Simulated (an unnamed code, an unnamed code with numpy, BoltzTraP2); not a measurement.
### AlP: polar coupling, polarons and model mobilities

It takes space group P6_3mc (No. 186, hexagonal). The conventional cell has a = 3.835 Å, b = 3.835 Å, c = 6.299 Å, α = 90.00°, β = 90.00°, γ = 120.00°. Nearest to Al lie 4 P at 2.35 to 2.36 Å. Nearest to P lie 4 Al at 2.35 to 2.36 Å. Farther neighbours are not listed.

```yaml
method: DFT LDA, scalar-relativistic, plane waves, PAW
program: the unnamed code and the unnamed code with numpy post-processing
settings_of_one_run: cutoff 420 eV, 9×9×4 k-mesh, fixed occupations
cost: 3 runs, 61 s in all on 2 threads of Intel Xeon Platinum 8375C at 2.90GHz (Ice Lake), shared host (the runs of this entry)
notes: The continuum model cannot tell whether a carrier traps itself on a few atoms, as holes do in many halides and oxides. These are closed-form models on parabolic, isotropic bands, good for trends. They leave out intervalley, optical deformation and piezoelectric scattering, so where polar coupling is weak the mobilities can be several times too high, for holes up to ten times. Semilocal functionals usually give gaps that are too small, and light masses that are too light along with them.
electron_polaron: α = 0.264, binding 16.2 meV, Hellwarth mobility (polar modes) 523 cm²/Vs at 300 K
hole_polaron: α = 0.368, binding 22.6 meV, Hellwarth mobility (polar modes) 116 cm²/Vs at 300 K
electron_hydrogenic_level: 37.9 meV, effective-mass donor or acceptor, conductivity mass and static constant
electron_bohr_radius: 17.9 Å
froehlich_estimate_of_the_gap_shift: -38.4 meV, zero-point, weak-coupling estimate
```

Both carriers couple weakly to the polar modes (α under 1), and a band picture holds. No relaxation-time mobility is given for the electron: the model takes no shear part into its acoustic potential for this edge.

[Launcher and loader lines and one remark on files are left out of these logs.]

[Logs are printed without paths, hosts, clocks, repeated set-up lines and the standing remarks that a program may print on its own settings, such as how far it seeks lower states.]

[Hosts, paths, dates, database ids (printed as entryN), source tags and the programs' standing remarks are cut or masked in the printed files.]
